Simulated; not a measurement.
# NiH2O2 (model structure): convergence and level of theory in optics

How far do the settings move the optical read-outs of NiH2O2 (model structure)? The cell was made here by substitution or stacking, whether or not such a phase is known.

Method: DFT, PBE, plane-wave PAW, default files, scalar-relativistic, independent-particle optical response without local fields.

## Step 1: Starting point

The cell holds 5 atoms: 1 Ni, 2 O and 2 H. Cell: a = 3.036 Å, b = 3.036 Å, c = 31.379 Å, α = 90.0°, β = 90.0°, γ = 59.8°. All Mg replaced by Ni in a single layer of MgH2O2. Vacuum lies along c. The height across the vacuum is the one that the program set for its solve, not the one typed.

## Step 2: Relaxation

The structure was built or cut out here, so it is relaxed before any spectrum is computed.

This step: DFT, PBE, plane-wave PAW, default files, scalar-relativistic, relaxation.

input.yaml reads:

```yaml
crystal:
  lattice:
    - [3.03551772, 0.0, 0.0]
    - [1.52781565, 2.62300345, 0.0]
    - [0.0, 0.0, 19.97103023]
  atoms:
    - { symbol: Ni, position: [0.32734111, 0.33081311, 0.5], spin: 1.0 }
    - { symbol: O, position: [0.0, 0.0, 0.55013869] }
    - { symbol: O, position: [0.65815421, 0.65815421, 0.44986131] }
    - { symbol: H, position: [0.91421383, 0.07616783, 0.5948791] }
    - { symbol: H, position: [0.58198638, 0.74394038, 0.4051209] }
  periodic: [true, true, false]
magnetization:
  spin_polarized: true
kpoints:
  mp_grid: { grid: [10, 10, 1] }
scf:
  occupations: { method: fermi_dirac, width: 0.05 }
hamiltonian:
  xc: pbe
  pseudopotentials: { kind: paw }
output:
  forces: true
  stress: true
relax:
  f_tol: 0.02
  max_steps: 50
  cell: {}
```

The run is started by

```sh
$ dft run input.yaml --threads 4 --pin off --max-ram 8192MiB --backend cpu --events-out ev --progress --plain --runs-dir out
```

Numbers of over 12 decimals in the logs are rounded to 6 here.

Log:

```text
[...]
cell:  # Å, volume = 271.0648 Å³
    - [3.158298, -0.00599181, 0]
    - [1.584435, 2.732114, 0]
    - [0, 0, 31.379333]
  atoms:
    - { symbol: Ni, position: [0.296339, 0.361815, 0.318219] }
    - { symbol: O, position: [-0.036987, 0.028484, 0.349959] }
    - { symbol: O, position: [0.629670, 0.695141, 0.286480] }
    - { symbol: H, position: [0.962998, 0.028479, 0.380811] }
    - { symbol: H, position: [0.629676, 0.695156, 0.255628] }
[key lines of the parts left out:]
SCF converged after 10 iterations
Magnetization: 2.0000 μB (17.0000 up, 15.0000 down)
Free energy (F): -7005.448697 eV
Fermi energy:    -1.941086 eV
P = ½ c Tr σ = 0.0031 N/m
```

Wall time 27 s (4 threads of AMD EPYC 9R45, shared host); peak memory 0.81 GiB; 1.7 min of CPU time.

With the open boundary the program solves in a cell lengthened to 31.4 Å along the normal; volumes below are of that cell.

The steps of the relaxation:

```
step  energy less that of the first step (eV)  largest force component (eV/Å)  volume (Å³)
   1                                   0.0000                          2.2987       249.85
   2                                  -0.1669                          0.5069       256.72
   3                                  -0.2157                          0.3623       265.94
   4                                  -0.2281                          0.2465       269.80
   5                                  -0.2262                          0.5344       269.45
   6                                  -0.2332                          0.0456       268.62
   7                                  -0.2337                          0.0053       268.24
  8*                                  -0.2579                          0.0035       268.24
   9                                  -0.2572                          0.0098       270.54
  10                                  -0.2568                          0.0006       271.06
 11*                                  -0.2593                          0.0009       271.06
```

Relaxation steps marked * repeat the geometry before them on a plane-wave basis chosen anew for their cell, so energy and pressure can jump there. Relaxation step 5 was tried and not accepted.

The run keeps the 2 symmetry operations that it works with, so distortions that break them were not tested.

```
cell as run  before  after  change
      a (Å)   3.036  3.158  +4.0 %
      b (Å)   3.036  3.158  +4.0 %
      γ (°)   59.78  60.00  +0.4 %
```

The atoms that moved most (Å, along periodic axes as changes of fractional coordinates times the final cell, across vacuum about the mean position):

```
atom      dx      dy      dz  length
  H5   0.073  -0.134  -0.069   0.167
  H4   0.079  -0.131   0.069   0.167
  O2  -0.072   0.078  -0.005   0.106
  O3  -0.031   0.101   0.005   0.106
 Ni1  -0.049   0.085   0.000   0.098
```

The relaxed structure:

```cif
data_structure
_symmetry_space_group_name_H-M 'P 1'
_symmetry_Int_Tables_number 1
_cell_length_a 3.1583
_cell_length_b 3.1583
_cell_length_c 31.3793
_cell_angle_alpha 90.000
_cell_angle_beta 90.000
_cell_angle_gamma 59.998
_cell_volume 271.06
loop_
_atom_site_label
_atom_site_type_symbol
_atom_site_fract_x
_atom_site_fract_y
_atom_site_fract_z
_atom_site_occupancy
Ni1 Ni 0.29634 0.36182 0.31822 1
O2 O 0.96301 0.02848 0.34996 1
O3 O 0.62967 0.69514 0.28648 1
H4 H 0.96300 0.02848 0.38081 1
H5 H 0.62968 0.69516 0.25563 1
```

The relaxation ends with a largest force component of 9.4e-4 eV/Å.

## Step 3: Spectrum

The spectrum is a sum over vertical transitions between filled and empty bands at the fixed density, so many empty bands are needed.

This step: DFT, PBE, plane-wave PAW, default files, scalar-relativistic, independent-particle optical response without local fields.

input.yaml reads:

```yaml
crystal:
  lattice:
    - [3.1582978402, -0.0059918063, 0.0]
    - [1.5844349408, 2.732114029, 0.0]
    - [0.0, 0.0, 18.93]
  atoms:
    - { symbol: Ni, position: [0.2963389558, 0.3618152562, 0.5], spin: 1.0 }
    - { symbol: O, position: [-0.0369868534, 0.0284843333, 0.5526135034] }
    - { symbol: O, position: [0.6296698787, 0.6951410654, 0.4473864966] }
    - { symbol: H, position: [0.9629979369, 0.0284786, 0.6037551761] }
    - { symbol: H, position: [0.629675612, 0.6951562751, 0.3962448239] }
magnetization:
  spin_polarized: true
kpoints:
  mp_grid: { grid: [10, 10, 1] }
scf:
  occupations: { method: gaussian, width: 0.02 }
hamiltonian:
  xc: pbe
  pseudopotentials: { kind: paw }
output:
  optics:
    e_range: [0, 20]
    de: 0.05
    sigma: 0.1
    nscf_kmesh: { grid: [15, 15, 1] }
    bands: { spectra_wanted_up_to: 20 }
```

Log:

```text
[...]
Crystal: 5 atoms, lattice volume = 163.523 Å³
Basis set: ecut = 420 eV, 3147 PW (Γ)
Bands: 22, of which v1, the nominal top of the filled ones, is band 16 counted from 1 (15 counted from 0)
[...]
k-points: 31 of 100
[...]
SCF 1 converged in 15 iterations: F = -7005.448719 eV  dr2 = 4.60e-14
[...]
SCF converged after 15 iterations
Magnetization: 2.0000 μB (17.0000 up, 15.0000 down)
[...]
Free energy (F): -7005.448719 eV
[...]
Fermi energy:    0.351533 eV
[...]
(head of the table of spectra)
# eps_inf(xx yy zz) = 1.891500 1.891511 1.742920
# eps_inf_bands = all
# eps_inf_summed_bands(xx yy zz) = 1.859029 1.859040 1.713816
# eps_inf_completed(xx yy zz) = 1.891500 1.891511 1.742920
# k_sum = mesh_cells
# eps2_relative_error = 0.0007
# eps_inf_relative_error = 0.0043
# f_sum_n_eff(xx yy zz) = 12.522627 12.522711 13.598721 of n_electrons = 32.000000
# f_sum_n_eff_momentum_only(xx yy zz) = 10.591260 10.590957 11.581253
# n_bands = 76
# n_bands_set_by = photon_energy
# valid_up_to_ev = 26.237728
# evaluated_top_ev = 136.550000
# all_electron_strengths = true
# band_completion = completed
# lanczos_steps = 7
# wanted_up_to_ev = 20.000000
# change_inside_cells = 0.0003 (estimated)
```

Elapsed: 21 s, on 4 threads; peak memory 2 GiB; 81 s of CPU time.

Read-outs, printed or worked out from the files:

- magnetization: 2.000 μB
- absolute magnetization: 2.044 μB
- site moments: 1.597, 0.07159, 0.07159, 0.001400, 0.001400 μB
- static polarisability along x: 1.343 Å
- onset (0.5 % absorbance, or the direct gap if higher): 1.688 eV
- strongest absorbance peak: 12.61 eV
- peak absorbance: 9.066 %
- least direct gap on the mesh: 1.096 eV
- bands summed: 76
- spectra valid up to: 26.24 eV
- program's estimate of the k-sum error in Im epsilon: 0.07 %
- electrons in the f-sum: 12.52

The absorbance of the free sheet, E ∥ x or y has structure finer than the step of the table below, so its rows give means over 0.5 eV, whole bins alone (the curve runs from 0 to 20 eV). Peaks (eV: height): 2.30: 1.89, 5.05: 7.63, 5.40: 7.83, 12.60: 9.06, 16.40: 8.21.

Table of absorbance of the free sheet, E ∥ x or y by photon energy; means over each step:

photon energy (eV), absorbance of the free sheet, E ∥ x or y (%) and a bar:
```
      0.5       0.00 
      1.0       0.01 
      1.5       0.21 #
      2.0       1.25 ####
      2.5       1.09 ####
      3.0       0.43 ##
      3.5       0.80 ###
      4.0       1.61 ######
      4.5       2.72 ##########
      5.0       5.96 #####################
      5.5       6.51 #######################
      6.0       3.01 ###########
      6.5       1.48 #####
      7.0       1.39 #####
      7.5       1.58 ######
      8.0       1.96 #######
      8.5       2.49 #########
      9.0       3.42 ############
      9.5       3.82 ##############
     10.0       3.98 ##############
     10.5       3.99 ##############
     11.0       4.29 ###############
     11.5       4.69 #################
     12.0       5.42 ###################
     12.5       8.16 #############################
     13.0       8.38 ##############################
     13.5       7.33 ##########################
     14.0       7.19 ##########################
     14.5       6.07 ######################
     15.0       6.32 #######################
     15.5       7.19 ##########################
     16.0       7.91 ############################
     16.5       7.92 ############################
     17.0       6.42 #######################
     17.5       5.36 ###################
     18.0       4.89 ##################
     18.5       4.10 ###############
     19.0       4.39 ################
     19.5       4.92 ##################
```

## Step 4: Functional PBEsol

Another local or semilocal functional on the same cell shows how much of the result is the choice of functional.

This step: DFT, PBEsol, plane-wave PAW, default files, scalar-relativistic, independent-particle optical response without local fields.

Changes to input.yaml since step 3:

```diff
@@ -18,3 +18,3 @@
 hamiltonian:
-  xc: pbe
+  xc: pbesol
   pseudopotentials: { kind: paw }
```

Log:

```text
[...]
Crystal: 5 atoms, lattice volume = 163.523 Å³
Basis set: ecut = 420 eV, 3147 PW (Γ)
Bands: 22, of which v1, the nominal top of the filled ones, is band 16 counted from 1 (15 counted from 0)
[...]
k-points: 31 of 100
[...]
SCF 1 converged in 15 iterations: F = -6956.859702 eV  dr2 = 1.08e-13
[...]
SCF converged after 15 iterations
Magnetization: 2.0000 μB (17.0000 up, 15.0000 down)
[...]
Free energy (F): -6956.859702 eV
[...]
Fermi energy:    0.390499 eV
[...]
(head of the table of spectra)
# eps_inf(xx yy zz) = 1.970831 1.970840 1.757122
# eps_inf_bands = all
# eps_inf_summed_bands(xx yy zz) = 1.938490 1.938499 1.728091
# eps_inf_completed(xx yy zz) = 1.970831 1.970840 1.757122
# k_sum = mesh_cells
# eps2_relative_error = 0.0006
# eps_inf_relative_error = 0.0042
# f_sum_n_eff(xx yy zz) = 12.596619 12.596511 13.654477 of n_electrons = 32.000000
# f_sum_n_eff_momentum_only(xx yy zz) = 10.684939 10.684657 11.638573
# n_bands = 76
# n_bands_set_by = photon_energy
# valid_up_to_ev = 26.212928
# evaluated_top_ev = 136.200000
# all_electron_strengths = true
# band_completion = completed
# lanczos_steps = 7
# wanted_up_to_ev = 20.000000
# change_inside_cells = 0.0003 (estimated)
```

Elapsed: 21 s, on 4 threads; peak memory 2 GiB; 79 s of CPU time.

Numbers from this step:

| Property | Result |
| --- | --- |
| absolute magnetization | 2.047 μB |
| site moments | 1.583, 0.07511, 0.07511, 0.001341, 0.001341 μB |
| static polarisability along x | 1.462 Å |
| onset (0.5 % absorbance, or the direct gap if higher) | 1.510 eV |
| strongest absorbance peak | 12.57 eV |
| peak absorbance | 9.048 % |
| least direct gap on the mesh | 1.106 eV |
| spectra valid up to | 26.21 eV |
| program's estimate of the k-sum error in Im epsilon | 0.06 % |
| electrons in the f-sum | 12.60 |

The absorbance of the free sheet has structure finer than the step of the table below, so its rows give means over 0.5 eV, whole bins alone (the curve runs from 0 to 20 eV). Peaks (eV: height): base run 2.30: 1.89, 5.05: 7.63, 5.40: 7.83, 12.60: 9.06, 16.40: 8.21; functional PBEsol 2.05: 2.16, 4.95: 7.69, 5.30: 7.93, 12.55: 9.03, 13.80: 8.08, 15.60: 8.42.

The runs together. The absorbance of the free sheet by photon energy; means over each step:

```
photon energy (eV)  base run (%)  functional PBEsol (%)
               0.5             0                      0
               1.0       0.00575                0.00536
               1.5         0.205                  0.597
               2.0          1.25                   1.70
               2.5          1.09                  0.513
               3.0         0.431                  0.407
               3.5         0.801                  0.770
               4.0          1.61                   1.98
               4.5          2.72                   3.22
               5.0          5.96                   6.48
               5.5          6.51                   6.46
               6.0          3.01                   2.45
               6.5          1.48                   1.48
               7.0          1.39                   1.51
               7.5          1.58                   1.66
               8.0          1.96                   2.11
               8.5          2.49                   2.61
               9.0          3.42                   3.69
               9.5          3.82                   3.88
              10.0          3.98                   4.04
              10.5          3.99                   4.13
              11.0          4.29                   4.25
              11.5          4.69                   4.85
              12.0          5.42                   5.86
              12.5          8.16                   8.38
              13.0          8.38                   8.24
              13.5          7.33                   7.41
              14.0          7.19                   7.03
              14.5          6.07                   6.22
              15.0          6.32                   6.50
              15.5          7.19                   7.68
              16.0          7.91                   7.77
              16.5          7.92                   8.04
              17.0          6.42                   5.94
              17.5          5.36                   5.11
              18.0          4.89                   4.66
              18.5          4.10                   4.00
              19.0          4.39                   4.64
              19.5          4.92                   5.04
```

The static polarisability goes from 1.34 to 1.46 Å, the least direct gap goes from 1.10 to 1.11 eV, the onset goes from 1.69 to 1.51 eV and the strongest peak stays at 12.6 eV, at about the same cost.

## Step 5: Summary of results

```yaml
static_polarisability_along_x: 1.34 Å
onset_0p5_absorbance_or_the_direct_gap_if_higher: 1.69 eV
strongest_absorbance_peak: 12.6 eV
peak_absorbance: 9.07 %
```

In words: The static polarisability moves in “functional PBEsol” (+9 %). The absorbance passes 0.5 % only at 1.69 eV, 0.59 eV above the least direct gap: the lowest transitions are weak or forbidden for this polarisation, or few states take part. Excitons and phonon-assisted transitions are missing, and so are local fields; PBE gaps are as a rule too small, which pulls the onset down and the polarisability up. In the base run ε includes the program's bounded estimate of what the bands above those summed add. The magnetic state comes from one start and need not be the lowest. In the base run the cell is 18.9 Å high, and the in-plane polarisability is (ε − 1) times that height over 4π; a run in another cell uses its own height.

[Logs are printed without paths, hosts, clocks, repeated set-up lines and the standing remarks that a program may print on its own settings, such as how far it seeks lower states.]

[Hosts, paths, dates, database ids (printed as entryN), source tags and the programs' standing remarks are cut or masked in the printed files.]
